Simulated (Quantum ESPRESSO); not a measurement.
# The states of the two spins in KFeF3, part 2 of 2

Where do the states of the two spins of KFeF3 lie?

Quantum ESPRESSO 7.5; PBEsol with U = 4.5 eV on Fe d (ortho-atomic projectors); plane waves with GBRV 1.5 PBEsol potentials, no spin-orbit coupling.

So far, absolute magnetization (μB): step 2 (the magnetic state) 7.82.

### 3. Projected density of states

Level of this step: PBEsol with U = 4.5 eV on Fe d (ortho-atomic projectors); plane waves with GBRV 1.5 PBEsol potentials, no spin-orbit coupling, projections on orthogonalised atomic orbitals (Quantum ESPRESSO).

projwfc.in reads:

```
&PROJWFC
  prefix = 'pwscf'
  outdir = './tmp'
  filpdos = 'pdos'
  ngauss = 0
  degauss = 0.01
  DeltaE = 0.05
  Emin = -0.97
  Emax = 13.03
/
```

Command:

```
> OMP_NUM_THREADS=1 mpirun -n 4 projwfc.x -nk 4 -in projwfc.in > projwfc.out
```

The log of the run:

```text
[banner, memory and clock lines left out]
Program PROJWFC v.7.5 starts

     [... lines left out ...]
     IMPORTANT: XC functional enforced from input :
     Exchange-correlation= PBESOL
                           (   1   4  10   8   0   0   0)
     Any further DFT definition will be discarded
     Please, verify this is what you really want

     G-vector sticks info

     Check: negative core charge=   -0.000021

     Gaussian broadening (read from input): ngauss,degauss=   0    0.010000

     Calling projwave ....

  Problem Sizes
  natomwfc =           66
  nbnd     =           64
  nkstot   =           48
  npwx     =         4080
  nkb      =          120

     Atomic states used for projection
     (read from pseudopotential files):

     state #   1: atom   1 (K  ), wfc  1 (l=0 m= 1)
     state #   2: atom   1 (K  ), wfc  2 (l=1 m= 1)
     state #   3: atom   1 (K  ), wfc  2 (l=1 m= 2)
     state #   4: atom   1 (K  ), wfc  2 (l=1 m= 3)
     state #   5: atom   1 (K  ), wfc  3 (l=0 m= 1)
     state #   6: atom   1 (K  ), wfc  4 (l=1 m= 1)
     state #   7: atom   1 (K  ), wfc  4 (l=1 m= 2)
     state #   8: atom   1 (K  ), wfc  4 (l=1 m= 3)
     state #   9: atom   2 (K  ), wfc  1 (l=0 m= 1)
     state #  10: atom   2 (K  ), wfc  2 (l=1 m= 1)
     state #  11: atom   2 (K  ), wfc  2 (l=1 m= 2)
     state #  12: atom   2 (K  ), wfc  2 (l=1 m= 3)
     state #  13: atom   2 (K  ), wfc  3 (l=0 m= 1)
     state #  14: atom   2 (K  ), wfc  4 (l=1 m= 1)
     state #  15: atom   2 (K  ), wfc  4 (l=1 m= 2)
     state #  16: atom   2 (K  ), wfc  4 (l=1 m= 3)
     state #  17: atom   3 (Fe1), wfc  1 (l=0 m= 1)
     state #  18: atom   3 (Fe1), wfc  2 (l=1 m= 1)
     state #  19: atom   3 (Fe1), wfc  2 (l=1 m= 2)
     state #  20: atom   3 (Fe1), wfc  2 (l=1 m= 3)
     state #  21: atom   3 (Fe1), wfc  3 (l=2 m= 1)
     state #  22: atom   3 (Fe1), wfc  3 (l=2 m= 2)
     state #  23: atom   3 (Fe1), wfc  3 (l=2 m= 3)
     state #  24: atom   3 (Fe1), wfc  3 (l=2 m= 4)
     state #  25: atom   3 (Fe1), wfc  3 (l=2 m= 5)
     state #  26: atom   3 (Fe1), wfc  4 (l=0 m= 1)
     state #  27: atom   3 (Fe1), wfc  5 (l=1 m= 1)
     state #  28: atom   3 (Fe1), wfc  5 (l=1 m= 2)
     state #  29: atom   3 (Fe1), wfc  5 (l=1 m= 3)
     state #  30: atom   4 (Fe2), wfc  1 (l=0 m= 1)
     state #  31: atom   4 (Fe2), wfc  2 (l=1 m= 1)
     state #  32: atom   4 (Fe2), wfc  2 (l=1 m= 2)
     state #  33: atom   4 (Fe2), wfc  2 (l=1 m= 3)
     state #  34: atom   4 (Fe2), wfc  3 (l=2 m= 1)
     state #  35: atom   4 (Fe2), wfc  3 (l=2 m= 2)
     state #  36: atom   4 (Fe2), wfc  3 (l=2 m= 3)
     state #  37: atom   4 (Fe2), wfc  3 (l=2 m= 4)
     state #  38: atom   4 (Fe2), wfc  3 (l=2 m= 5)
     state #  39: atom   4 (Fe2), wfc  4 (l=0 m= 1)
     state #  40: atom   4 (Fe2), wfc  5 (l=1 m= 1)
     state #  41: atom   4 (Fe2), wfc  5 (l=1 m= 2)
     state #  42: atom   4 (Fe2), wfc  5 (l=1 m= 3)
     state #  43: atom   5 (F  ), wfc  1 (l=0 m= 1)
     state #  44: atom   5 (F  ), wfc  2 (l=1 m= 1)
     state #  45: atom   5 (F  ), wfc  2 (l=1 m= 2)
     state #  46: atom   5 (F  ), wfc  2 (l=1 m= 3)
     state #  47: atom   6 (F  ), wfc  1 (l=0 m= 1)
     state #  48: atom   6 (F  ), wfc  2 (l=1 m= 1)
     state #  49: atom   6 (F  ), wfc  2 (l=1 m= 2)
     state #  50: atom   6 (F  ), wfc  2 (l=1 m= 3)
     state #  51: atom   7 (F  ), wfc  1 (l=0 m= 1)
     state #  52: atom   7 (F  ), wfc  2 (l=1 m= 1)
     state #  53: atom   7 (F  ), wfc  2 (l=1 m= 2)
     state #  54: atom   7 (F  ), wfc  2 (l=1 m= 3)
     state #  55: atom   8 (F  ), wfc  1 (l=0 m= 1)
     state #  56: atom   8 (F  ), wfc  2 (l=1 m= 1)
     state #  57: atom   8 (F  ), wfc  2 (l=1 m= 2)
     state #  58: atom   8 (F  ), wfc  2 (l=1 m= 3)
     state #  59: atom   9 (F  ), wfc  1 (l=0 m= 1)
     state #  60: atom   9 (F  ), wfc  2 (l=1 m= 1)
     state #  61: atom   9 (F  ), wfc  2 (l=1 m= 2)
     state #  62: atom   9 (F  ), wfc  2 (l=1 m= 3)
     state #  63: atom  10 (F  ), wfc  1 (l=0 m= 1)
     state #  64: atom  10 (F  ), wfc  2 (l=1 m= 1)
     state #  65: atom  10 (F  ), wfc  2 (l=1 m= 2)
     state #  66: atom  10 (F  ), wfc  2 (l=1 m= 3)

 [... projections of the bands left out ...]

Lowdin Charges:

     Atom #   1: total charge =   8.4889, s =  2.0496, p =  6.4392, d =  0.0000,
                 spin up      =   4.2444, s =  1.0248,
                 spin up      =   4.2444, p =  3.2196, pz=  1.0729, px=  1.0738, py=  1.0729,
                 spin up      =   4.2444, d =  0.0000, dz2=  0.0000, dxz=  0.0000, dyz=  0.0000, dx2-y2=  0.0000, dxy=  0.0000,
                 spin down    =   4.2444, s =  1.0248,
                 spin down    =   4.2444, p =  3.2196, pz=  1.0729, px=  1.0738, py=  1.0729,
                 spin down    =   4.2444, d =  0.0000, dz2=  0.0000, dxz=  0.0000, dyz=  0.0000, dx2-y2=  0.0000, dxy=  0.0000,
                 polarization =  -0.0000, s = -0.0000, p = -0.0000, d =  0.0000,
     Atom #   2: total charge =   8.4889, s =  2.0496, p =  6.4392, d =  0.0000,
                 spin up      =   4.2444, s =  1.0248,
                 spin up      =   4.2444, p =  3.2196, pz=  1.0729, px=  1.0738, py=  1.0729,
                 spin up      =   4.2444, d =  0.0000, dz2=  0.0000, dxz=  0.0000, dyz=  0.0000, dx2-y2=  0.0000, dxy=  0.0000,
                 spin down    =   4.2444, s =  1.0248,
                 spin down    =   4.2444, p =  3.2196, pz=  1.0729, px=  1.0738, py=  1.0729,
                 spin down    =   4.2444, d =  0.0000, dz2=  0.0000, dxz=  0.0000, dyz=  0.0000, dx2-y2=  0.0000, dxy=  0.0000,
                 polarization =  -0.0000, s = -0.0000, p = -0.0000, d =  0.0000,
     Atom #   3: total charge =  15.2876, s =  2.2698, p =  6.8697, d =  6.1481,
                 spin up      =   9.5494, s =  1.1430,
                 spin up      =   9.5494, p =  3.4420, pz=  1.1470, px=  1.1480, py=  1.1470,
                 spin up      =   9.5494, d =  4.9644, dz2=  0.9937, dxz=  0.9919, dyz=  0.9933, dx2-y2=  0.9937, dxy=  0.9919,
                 spin down    =   5.7382, s =  1.1268,
                 spin down    =   5.7382, p =  3.4276, pz=  1.1432, px=  1.1413, py=  1.1432,
                 spin down    =   5.7382, d =  1.1837, dz2=  0.0740, dxz=  0.5092, dyz=  0.0227, dx2-y2=  0.0687, dxy=  0.5092,
                 polarization =   3.8112, s =  0.0162, p =  0.0144, d =  3.7807,
     Atom #   4: total charge =  15.2877, s =  2.2698, p =  6.8697, d =  6.1482,
                 spin up      =   5.7383, s =  1.1268,
                 spin up      =   5.7383, p =  3.4276, pz=  1.1432, px=  1.1413, py=  1.1432,
                 spin up      =   5.7383, d =  1.1838, dz2=  0.0740, dxz=  0.5092, dyz=  0.0227, dx2-y2=  0.0687, dxy=  0.5092,
                 spin down    =   9.5494, s =  1.1430,
                 spin down    =   9.5494, p =  3.4420, pz=  1.1470, px=  1.1480, py=  1.1470,
                 spin down    =   9.5494, d =  4.9644, dz2=  0.9937, dxz=  0.9919, dyz=  0.9933, dx2-y2=  0.9937, dxy=  0.9919,
                 polarization =  -3.8111, s = -0.0162, p = -0.0144, d = -3.7806,
     Atom #   5: total charge =   7.3568, s =  1.7961, p =  5.5607, d =  0.0000,
                 spin up      =   3.7108, s =  0.9014,
                 spin up      =   3.7108, p =  2.8094, pz=  0.9630, px=  0.8835, py=  0.9630,
                 spin up      =   3.7108, d =  0.0000, dz2=  0.0000, dxz=  0.0000, dyz=  0.0000, dx2-y2=  0.0000, dxy=  0.0000,
                 spin down    =   3.6460, s =  0.8947,
                 spin down    =   3.6460, p =  2.7513, pz=  0.9450, px=  0.8614, py=  0.9450,
                 spin down    =   3.6460, d =  0.0000, dz2=  0.0000, dxz=  0.0000, dyz=  0.0000, dx2-y2=  0.0000, dxy=  0.0000,
                 polarization =   0.0648, s =  0.0067, p =  0.0581, d =  0.0000,
     Atom #   6: total charge =   7.3568, s =  1.7961, p =  5.5607, d =  0.0000,
                 spin up      =   3.6460, s =  0.8947,
                 spin up      =   3.6460, p =  2.7513, pz=  0.9450, px=  0.8614, py=  0.9450,
                 spin up      =   3.6460, d =  0.0000, dz2=  0.0000, dxz=  0.0000, dyz=  0.0000, dx2-y2=  0.0000, dxy=  0.0000,
                 spin down    =   3.7108, s =  0.9014,
                 spin down    =   3.7108, p =  2.8094, pz=  0.9630, px=  0.8835, py=  0.9630,
                 spin down    =   3.7108, d =  0.0000, dz2=  0.0000, dxz=  0.0000, dyz=  0.0000, dx2-y2=  0.0000, dxy=  0.0000,
                 polarization =  -0.0648, s = -0.0067, p = -0.0581, d =  0.0000,
     Atom #   7: total charge =   7.3683, s =  1.7962, p =  5.5722, d =  0.0000,
                 spin up      =   3.6842, s =  0.8981,
                 spin up      =   3.6842, p =  2.7861, pz=  0.9564, px=  0.9583, py=  0.8714,
                 spin up      =   3.6842, d =  0.0000, dz2=  0.0000, dxz=  0.0000, dyz=  0.0000, dx2-y2=  0.0000, dxy=  0.0000,
                 spin down    =   3.6842, s =  0.8981,
                 spin down    =   3.6842, p =  2.7861, pz=  0.9564, px=  0.9583, py=  0.8714,
                 spin down    =   3.6842, d =  0.0000, dz2=  0.0000, dxz=  0.0000, dyz=  0.0000, dx2-y2=  0.0000, dxy=  0.0000,
                 polarization =   0.0000, s =  0.0000, p =  0.0000, d =  0.0000,
     Atom #   8: total charge =   7.3683, s =  1.7962, p =  5.5722, d =  0.0000,
                 spin up      =   3.6842, s =  0.8981,
                 spin up      =   3.6842, p =  2.7861, pz=  0.9564, px=  0.9583, py=  0.8714,
                 spin up      =   3.6842, d =  0.0000, dz2=  0.0000, dxz=  0.0000, dyz=  0.0000, dx2-y2=  0.0000, dxy=  0.0000,
                 spin down    =   3.6842, s =  0.8981,
                 spin down    =   3.6842, p =  2.7861, pz=  0.9564, px=  0.9583, py=  0.8714,
                 spin down    =   3.6842, d =  0.0000, dz2=  0.0000, dxz=  0.0000, dyz=  0.0000, dx2-y2=  0.0000, dxy=  0.0000,
                 polarization =   0.0000, s =  0.0000, p =  0.0000, d =  0.0000,
     Atom #   9: total charge =   7.3683, s =  1.7962, p =  5.5722, d =  0.0000,
                 spin up      =   3.6842, s =  0.8981,
                 spin up      =   3.6842, p =  2.7861, pz=  0.8714, px=  0.9583, py=  0.9564,
                 spin up      =   3.6842, d =  0.0000, dz2=  0.0000, dxz=  0.0000, dyz=  0.0000, dx2-y2=  0.0000, dxy=  0.0000,
                 spin down    =   3.6842, s =  0.8981,
                 spin down    =   3.6842, p =  2.7861, pz=  0.8714, px=  0.9583, py=  0.9564,
                 spin down    =   3.6842, d =  0.0000, dz2=  0.0000, dxz=  0.0000, dyz=  0.0000, dx2-y2=  0.0000, dxy=  0.0000,
                 polarization =   0.0000, s =  0.0000, p =  0.0000, d =  0.0000,
     Atom #  10: total charge =   7.3683, s =  1.7962, p =  5.5722, d =  0.0000,
                 spin up      =   3.6842, s =  0.8981,
                 spin up      =   3.6842, p =  2.7861, pz=  0.8714, px=  0.9583, py=  0.9564,
                 spin up      =   3.6842, d =  0.0000, dz2=  0.0000, dxz=  0.0000, dyz=  0.0000, dx2-y2=  0.0000, dxy=  0.0000,
                 spin down    =   3.6842, s =  0.8981,
                 spin down    =   3.6842, p =  2.7861, pz=  0.8714, px=  0.9583, py=  0.9564,
                 spin down    =   3.6842, d =  0.00
```

It took 3.3 s on 4 MPI ranks of Intel Xeon Platinum 8488C (Sapphire Rapids), shared host; peak memory 0.43 GiB.

The density of states has structure finer than the step of the table below, so its rows give means over 0.5 eV, whole bins alone (the curve runs from -9.00 to 5.05 eV). Peaks (eV: height): up -8.55: 3.82, -7.45: 7.29, -5.65: 11.6, 2.20: 4.31; down -8.55: 3.82, -7.45: 7.29, -5.65: 11.6, 2.20: 4.31; K1 p up = K1 p down -5.70: 0.0415, 3.50: 0.0975, 4.15: 0.153, 4.95: 0.231; Fe3 d up -8.40: 1.14, -7.50: 2.11, -4.85: 2.69, -3.95: 1.79; Fe3 d down -0.10: 3.54, 2.20: 3.85, 3.05: 2.24, 3.75: 1.01.

Gaussian broadening of 0.136 eV on the SCF mesh. Table of density of states by energy, zero at the Fermi level; means over each step; 7 of 9 lines; values in states/eV/cell:

```csv
energy (eV),up,down,K1 p up = K1 p down,Fe3 d up,Fe3 d down,Fe4 d up,Fe4 d down
-8.5,3.38,3.38,0.0118,0.971,0.0213,0.0213,0.971
-8.0,1.99,1.99,0.00754,0.346,0.0159,0.0159,0.346
-7.5,6.08,6.08,0.0311,1.52,0.0515,0.0515,1.52
-7.0,5.02,5.02,0.0155,0.617,0.127,0.127,0.617
-6.5,3.41,3.41,0.0208,0.377,0.0885,0.0885,0.377
-6.0,5.95,5.95,0.0351,0.263,0.0715,0.0715,0.263
-5.5,8.38,8.38,0.0229,0.389,0.0281,0.0281,0.389
-5.0,4.88,4.88,0.00501,1.80,0.0128,0.0128,1.80
-4.5,2.44,2.44,0.00370,1.45,0.00442,0.00442,1.45
-4.0,2.40,2.40,0.00206,1.32,0.0396,0.0396,1.32
-3.5,0.302,0.302,2.5e-4,0.161,0.00338,0.00338,0.161
-3.0,0.763,0.763,8.2e-4,0.411,0.00637,0.00637,0.411
-2.5,0.0649,0.0649,6.9e-5,0.0343,6.1e-4,6.1e-4,0.0343
-2.0,0,0,0,0,0,0,0
-1.5,0,0,0,0,0,0,0
-1.0,0,0,0,0,0,0,0
-0.5,0.316,0.315,2.8e-4,2.6e-4,0.295,0.295,2.6e-4
0.0,3.35,3.35,0.00354,0.00206,3.11,3.11,0.00206
0.5,0.335,0.335,3.9e-4,1.3e-4,0.308,0.308,1.3e-4
1.0,0.0137,0.0137,0,0,0,0,0
1.5,0.100,0.100,0.00564,4.4e-5,8.4e-4,8.4e-4,4.4e-5
2.0,1.66,1.66,0.0260,6.5e-4,1.32,1.32,6.5e-4
2.5,1.55,1.55,0.0533,0.00127,1.09,1.08,0.00127
3.0,2.40,2.40,0.0536,0.00424,1.85,1.85,0.00424
3.5,1.32,1.32,0.0818,0.00191,0.654,0.654,0.00191
4.0,0.979,0.979,0.0852,7.0e-4,0.364,0.364,6.8e-4
4.5,0.933,0.933,0.119,0.00138,0.0608,0.0608,0.00138
```

### 4. Summary of results

- state: antiferromagnetic
- largest moment in a sphere: 3.47 μB

In words: Distinct peaks of the density of states (up) stand at -8.55, -7.45, -5.65, -0.10 and 2.20 eV; the one at -5.65 eV is strongest. These are Kohn–Sham states without spin–orbit coupling, on the mesh of the self-consistent run. The moments are opposed on like sites, so the totals of the two spins are equal and the projections on single atoms show the splitting. The smearing term is large for its width, so states at the Fermi level are partly filled: at this level the cell is a metal or has a gap of a few widths at most. Degenerate orbitals of a corrected shell are partly filled. Whether a state of lower symmetry lies under this one was not tested; under a U it often does.

[Logs and program files are shortened in this print: banners, set-up blocks, solver, clock and traceback lines can be left out without a mark of their own.]

[Logs are printed without paths, hosts, clocks, repeated set-up lines and the standing remarks that a program may print on its own settings, such as how far it seeks lower states.]

[Hosts, paths, dates, database ids (printed as entryN), source tags and the programs' standing remarks are cut or masked in the printed files.]

[Where a cell is said to come from a database of computed structures, the database is the Materials Project.]
